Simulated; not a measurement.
## Heat carried by phonons in HgS (Cinnabar, P3_221)

Aim: the lattice thermal conductivity of HgS (Cinnabar) against temperature, and which phonons carry it.

Main program and level: unnamed code; DFT PBE, scalar-relativistic, plane waves, PAW.

This is a report of a sequence of runs, with most program output left out.

In doubt: the program warns that the response may not be converged on this k-mesh (step 7), which bears on dielectric and field responses.

### Step 1. The starting structure

It takes space group P3_221 (No. 154, trigonal). The conventional cell has a = 4.145 Å, b = 4.145 Å, c = 9.496 Å, α = 90.00°, β = 90.00°, γ = 120.00°. Nearest to Hg lie 2 S at 2.37 Å. Nearest to S lie 2 Hg at 2.37 Å. Farther neighbours and most contacts between anions are not listed.

### Step 2. A first coarse run

A cheap single point shows whether the cell is a metal or an insulator and how far it is from rest; that sets the k-mesh and the occupations of what follows.

Input file input.yaml:

```yaml
crystal:
  lattice:
    - [4.145, 0.0, 0.0]
    - [-2.0725, 3.5896752987, 0.0]
    - [0.0, 0.0, 9.496]
  atoms:
    - { symbol: Hg, position: [0.7198, 0.0, 0.6666666667] }
    - { symbol: Hg, position: [0.0, 0.7198, 0.3333333333] }
    - { symbol: Hg, position: [0.2802, 0.2802, 0.0] }
    - { symbol: S, position: [0.4889, 0.0, 0.1666666667] }
    - { symbol: S, position: [0.0, 0.4889, 0.8333333333] }
    - { symbol: S, position: [0.5111, 0.5111, 0.5] }
kpoints:
  mp_grid: { grid: [6, 6, 2] }
hamiltonian:
  xc: pbe
scf:
  occupations: { method: gaussian, width: 0.1 }
output:
  forces: true
  stress: true
  eigenvalues: true
```

Run with:

```console
> dft run input.yaml --threads 18 --pin off --max-ram 92160MiB --backend cuda --events-out ev --progress --plain --runs-dir out --max-vram 78GiB
```

Wall time 1.1 s (1 × NVIDIA GB200 with 18 threads of Arm Neoverse V2, shared host); peak memory 1.1 GiB; 2.2 s of CPU time.

A gap read on the k-mesh alone can miss the band edges.

Numbers from this step:

```
pressure          : 4.214 GPa
gap on the k-mesh : 1.448 eV
volume per atom   : 23.55 Å³/atom
```

Force by atom:

```tsv
atom	x (eV/Å)	y (eV/Å)	z (eV/Å)	size
Hg1	0.016	0.000	0.000	0.016
Hg2	-0.008	0.013	0.000	0.016
Hg3	-0.008	-0.013	0.000	0.016
S4	0.334	0.000	0.000	0.334
S5	-0.167	0.289	0.000	0.334
S6	-0.167	-0.289	0.000	0.334
```

The start is under 4.2 GPa at this level and looks like an insulator or semiconductor on this mesh.

### Step 3. Finding the static equilibrium

Phonons are second derivatives about a minimum, so cell and atoms are relaxed first, inside the symmetry of the start.

input.yaml, the sections that differ from step 2:

```yaml
kpoints:
  mp_grid: { grid: [9, 9, 4] }
scf:
  occupations: { method: gaussian, width: 0.02 }
relax:
  adjacent_minimum: "off"
  f_tol: 0.005
  max_steps: 80
  cell: { stress_tol: 0.05 }
# crystal, hamiltonian, output: as in step 2
```

The job ended after 4.7 s (1 × NVIDIA GB200 with 18 threads; peak memory 1.1 GiB; 12 s of CPU time).

Step by step:

```tsv
step	energy less that of the first step (eV)	largest force component (eV/Å)	pressure (GPa)	volume (Å³)
1	0.0000	0.3363	4.20	141.29
2	-0.1536	0.1627	-0.48	160.02
3	-0.1748	0.0813	-0.29	160.60
4	-0.1837	0.0774	0.27	162.51
5	-0.1908	0.0191	0.22	166.06
6	-0.1915	0.0021	0.01	167.37
7	-0.1968	0.0034	0.03	167.37
```

The log counts 1 steps on a newly chosen plane-wave basis, not all of them marked here; energy and pressure can jump at such steps.

Forces are held to the 6 operations that the run works with; a distortion that breaks them can't arise in this run.

```tsv
conventional cell, symmetrised	before	after	change
a (Å)	4.145	4.450	+7.4 %
b (Å)	4.145	4.450	+7.4 %
c (Å)	9.496	9.759	+2.8 %
volume (Å³/atom)	23.55	27.89	+18.5 %
```

The atoms that moved most (Å, as changes of fractional coordinates times the final cell):

```tsv
atom	dx	dy	dz	length
Hg2	-0.106	0.184	0.000	0.213
Hg1	0.213	0.000	0.000	0.213
Hg3	-0.106	-0.184	0.000	0.213
S4	-0.179	0.000	0.000	0.179
S6	0.089	0.155	0.000	0.179
S5	0.089	-0.155	0.000	0.179
```

Final coordinates:

```cif
data_structure
_symmetry_space_group_name_H-M 'P 1'
_symmetry_Int_Tables_number 1
_cell_length_a 4.4499
_cell_length_b 4.4499
_cell_length_c 9.7595
_cell_angle_alpha 90.000
_cell_angle_beta 90.000
_cell_angle_gamma 120.000
_cell_volume 167.37
loop_
_atom_site_label
_atom_site_type_symbol
_atom_site_fract_x
_atom_site_fract_y
_atom_site_fract_z
_atom_site_occupancy
Hg1 Hg 0.76764 0.00000 0.66667 1
Hg2 Hg 0.00000 0.76764 0.33333 1
Hg3 Hg 0.23236 0.23236 0.00000 1
S4 S 0.44869 0.00000 0.16667 1
S5 S 0.00000 0.44869 0.83333 1
S6 S 0.55131 0.55131 0.50000 1
```

Numbers from this step:

```
pressure          : 0.03247 GPa
gap on the k-mesh : 1.811 eV
volume per atom   : 27.89 Å³/atom
```

The relaxation ends with a largest force component of 0.0034 eV/Å and a pressure of 0.03 GPa.

### Step 4. A second relaxation

The relaxation is run once more from where the first one ended, as the script does after a large change of volume or of the gap, with mesh and occupations reviewed.

input.yaml, the sections that differ from step 3:

```yaml
crystal:
  lattice:
    - [4.4499357637, 0.0, 0.0]
    - [-2.2249678818, 3.8537574165, 0.0]
    - [0.0, 0.0, 9.7594800198]
  atoms:
    - { symbol: Hg, position: [0.7676402746, 0.0, 0.6666666667] }
    - { symbol: Hg, position: [0.0, 0.7676402746, 0.3333333333] }
    - { symbol: Hg, position: [0.2323597254, 0.2323597254, 0.0] }
    - { symbol: S, position: [0.4486908852, 0.0, 0.1666666667] }
    - { symbol: S, position: [0.0, 0.4486908852, 0.8333333333] }
    - { symbol: S, position: [0.5513091148, 0.5513091148, 0.5] }
# kpoints, hamiltonian, scf, output, relax: as in step 3
```

Wall time 1.9 s (1 × NVIDIA GB200 with 18 threads); peak memory 1 GiB.

Little changed from the start: no atom moved by 0.005 Å and no cell edge by 0.1 %.

This step gave:

```
pressure : 0.03246 GPa
```

### Step 5. Tight relaxation

The thresholds are tightened for a last relaxation ahead of the phonons, and where mesh or smearing change with them the cell follows.

input.yaml: that of step 4 with these lines changed.

```diff
@@ -3,3 +3,3 @@
     - [4.4499357637, 0.0, 0.0]
-    - [-2.2249678818, 3.8537574165, 0.0]
+    - [-2.2249678818, 3.8537574166, 0.0]
     - [0.0, 0.0, 9.7594800198]
@@ -13,3 +13,3 @@
 kpoints:
-  mp_grid: { grid: [9, 9, 4] }
+  mp_grid: { grid: [10, 10, 4] }
 hamiltonian:
@@ -17,3 +17,3 @@
 scf:
-  occupations: { method: gaussian, width: 0.02 }
+  occupations: { method: fixed }
 output:
@@ -24,4 +24,4 @@
   adjacent_minimum: "off"
-  f_tol: 0.005
-  max_steps: 80
-  cell: { stress_tol: 0.05 }
+  f_tol: 0.001
+  max_steps: 60
+  cell: { stress_tol: 0.01 }
```

Wall time 4.8 s (1 × NVIDIA GB200 with 18 threads); peak memory 1.1 GiB.

Step by step:

```tsv
step	energy less that of the first step (eV)	largest force component (eV/Å)	pressure (GPa)	volume (Å³)
1	0.0000	0.0034	0.03	167.37
2	0.0000	0.0047	-0.01	168.02
3	0.0000	0.0028	0.00	168.38
4	0.0000	0.0022	-0.01	168.52
5	0.0000	0.0008	0.00	168.51
6	-0.0002	0.0008	0.00	168.51
```

The log counts 1 steps on a newly chosen plane-wave basis, not all of them marked here; energy and pressure can jump at such steps.

The run keeps the 6 symmetry operations that it works with, so distortions that break them were not tested.

```tsv
conventional cell, symmetrised	before	after	change
a (Å)	4.450	4.465	+0.3 %
b (Å)	4.450	4.465	+0.3 %
c (Å)	9.759	9.759	-0.0 %
volume (Å³/atom)	27.89	28.08	+0.7 %
```

Numbers from this step:

| Quantity | Value |
| --- | --- |
| pressure | 0.002747 GPa |
| gap on the k-mesh | 1.832 eV |
| volume per atom | 28.08 Å³/atom |

The residual pressure is 0.0027 GPa, small enough for phonons.

### Step 6. A faulty attempt

This input was changed on purpose, to see how the program answers.

Input file input.yaml:

```yaml
crystal:
  lattice:
    - [4.4652019248, 0.0, 0.0]
    - [-2.2326009624, 3.8669782999, 0.0]
    - [0.0, 0.0, 9.7589512539]
  atoms:
    - { symbol: Hg, position: [0.7693256612, 0.0, 0.6666666667] }
    - { symbol: Hg, position: [0.0, 0.7693256612, 0.3333333333] }
    - { symbol: Hg, position: [0.2306743388, 0.2306743388, 0.0] }
    - { symbol: S, position: [0.4467747807, 0.0, 0.1666666667] }
    - { symbol: S, position: [0.0, 0.4467747807, 0.8333333333] }
    - { symbol: S, position: [0.5532252193, 0.5532252193, 0.5] }
kpoints:
  mp_grid: { grid: [6, 6, 2] }
hamiltonian:
  xc: pbe
scf:
  occupations: { method: fixed }
  max_iter: 50
output:
  eigenvalues: true
phonons:
  supercell: [2, 2, 1]
  dielectric: false
  third_order: { supercell: [2, 2, 1], pair_cutoff: 2.523 }
  lattice_thermal_conductivity:
    qmesh: [9, 9, 3]
    temperatures: [300]
    isotope_mass_variance:
      - { species: Hg, variance: -0.0001 }
      - { species: S, variance: -0.0001 }
```

It took 0.03 s on 18 threads; peak memory 0.035 GiB.

The program refused the input before any cycle.

The program's message: “Error: 2 input errors — fix all and re-run
  1. invalid value for `phonons.lattice_thermal_conductivity.isotope_mass_variance[].variance`: must be finite and ≥ 0; got -0.0001
  2. invalid value for `p …”

The fault put into the input: a negative mass variance.

### Step 7. Stability check by linear response

Third-order constants cost many supercell runs, so a linear-response run first checks that the crystal is harmonically stable.

input.yaml, the sections that differ from step 6:

```yaml
scf:
  occupations: { method: fixed }
phonons:
  method: dfpt
  dielectric: true
  rigid_motions: translations
  qmesh: [2, 2, 1]
  temperatures: { t_max: 1000, t_step: 50 }
  qpath:
    path:
      - [[0.0, 0.0, 0.0], [0.5, 0.0, 0.0], [0.33333333, 0.33333333, 0.0], [0.0, 0.0, 0.0], [0.0, 0.0, 0.5], [0.5, 0.0, 0.5], [0.33333333, 0.33333333, 0.5], [0.0, 0.0, 0.5]]
      - [[0.5, 0.0, 0.5], [0.5, 0.0, 0.0]]
      - [[0.33333333, 0.33333333, 0.0], [0.33333333, 0.33333333, 0.5]]
    npoints: 10
# crystal, kpoints, hamiltonian, output: as in step 6
```

Elapsed: 13 s, on 1 × NVIDIA GB200 with 18 threads; peak memory 3.1 GiB.

This step gave:

```yaml
gap_on_the_k_mesh: 1.839 eV
lowest_frequency_on_the_path: 0 cm⁻¹
zero_point_energy: 0.1613 eV/cell
point_group: 32
highest_frequency: 360.8 cm⁻¹
debye_temperature_from_the_second_moment: 355 K
```

LO-TO term included. Phonon branches along the path, in cm⁻¹:

```tsv
point	branch 1	branch 2	branch 3	branch 4	branch 15	branch 16	branch 17	branch 18
Γ	0	0	0	34	295	339	339	345
halfway	18	21	26	34	299	332	340	346
M	25	26	34	37	302	330	337	350
halfway	25	28	33	36	302	332	336	350
K	24	32	32	36	300	334	334	350
halfway	21	22	28	34	301	331	339	347
Γ	0	0	0	34	295	339	339	345
halfway	9	10	17	30	302	328	348	359
A	18	18	19	20	311	318	355	355
halfway	20	24	25	28	316	318	346	347
L	27	28	31	34	314	321	345	345
halfway	28	31	32	34	314	321	345	345
H	28	33	33	36	314	321	345	345
halfway	24	24	28	29	316	318	345	346
A	18	18	19	20	311	318	355	355
jump to L	27	28	31	34	314	321	345	345
halfway	25	28	31	34	308	326	340	348
M	25	26	34	37	302	330	337	350
jump to K	24	32	32	36	300	334	334	350
halfway	27	29	34	36	308	327	340	348
H	28	33	33	36	314	321	345	345
```

Tetrahedra on 16 16 7, mean over bins of 5 cm⁻¹. Table of phonon density of states by wavenumber; read off at these points:

```tsv
wavenumber (cm⁻¹)	phonon density of states (1/cm⁻¹/cell)
2	6.4e-4
12	0.0274
22	0.151
28	0.280
32	0.246
42	0.172
52	0.117
62	0.157
72	0.0375
82	0.0762
92	0.0549
98	0.113
108	0.0779
118	0.110
128	0
138	0
148	0
158	0
168	0
178	0
188	0
198	0
208	0
218	0
228	0
238	0
248	0
258	0
268	4.0e-5
272	0.0179
282	0.126
292	0.0954
302	0.0648
312	0.0644
322	0.0745
332	0.0467
342	0.118
348	0.197
352	0.0140
362	0
```

Born charge (rows field, columns displacement) (e), principal values of the symmetric part by kind of site:

```tsv
atom	atoms with these values	low	middle	high	mean
Hg1	3	0.93	1.43	2.50	1.62
S4	3	-2.07	-1.45	-1.34	-1.62
```

In full for Hg1:

```
0.93 0.00 0.00
0.00 1.88 0.15
0.00 0.91 2.05
```

ε∞:

```
5.56 0.00 0.00
0.00 5.56 0.00
0.00 0.00 7.71
```

Harmonic. Thermo, by row:

```tsv
T (K)	F_vib (meV/atom)	S (J/mol-atom/K)	C_V (J/mol-atom/K)
0	26.88	0	0
50	24	12.79	12.94
100	14.48	23.23	17.33
150	0.39	30.84	20.15
200	-17.22	36.89	21.81
250	-37.66	41.87	22.77
300	-60.48	46.08	23.37
350	-85.32	49.71	23.75
400	-111.9	52.9	24.02
450	-140.1	55.74	24.2
500	-169.6	58.3	24.34
550	-200.5	60.62	24.44
600	-232.4	62.75	24.52
650	-265.5	64.72	24.58
700	-299.5	66.54	24.63
750	-334.4	68.24	24.67
800	-370.2	69.83	24.7
850	-406.8	71.33	24.73
900	-444.1	72.75	24.75
950	-482.2	74.08	24.77
1000	-520.9	75.36	24.79
```

No mode is imaginary beyond numerical noise at the solved wavevectors.

[end of part 1 of 2]

[Logs are printed without paths, hosts, clocks, repeated set-up lines and the standing remarks that a program may print on its own settings, such as how far it seeks lower states.]

[Hosts, paths, dates, database ids (printed as entryN), source tags and the programs' standing remarks are cut or masked in the printed files.]

[A step with changed settings may run another functional than the one named; its input shows which.]
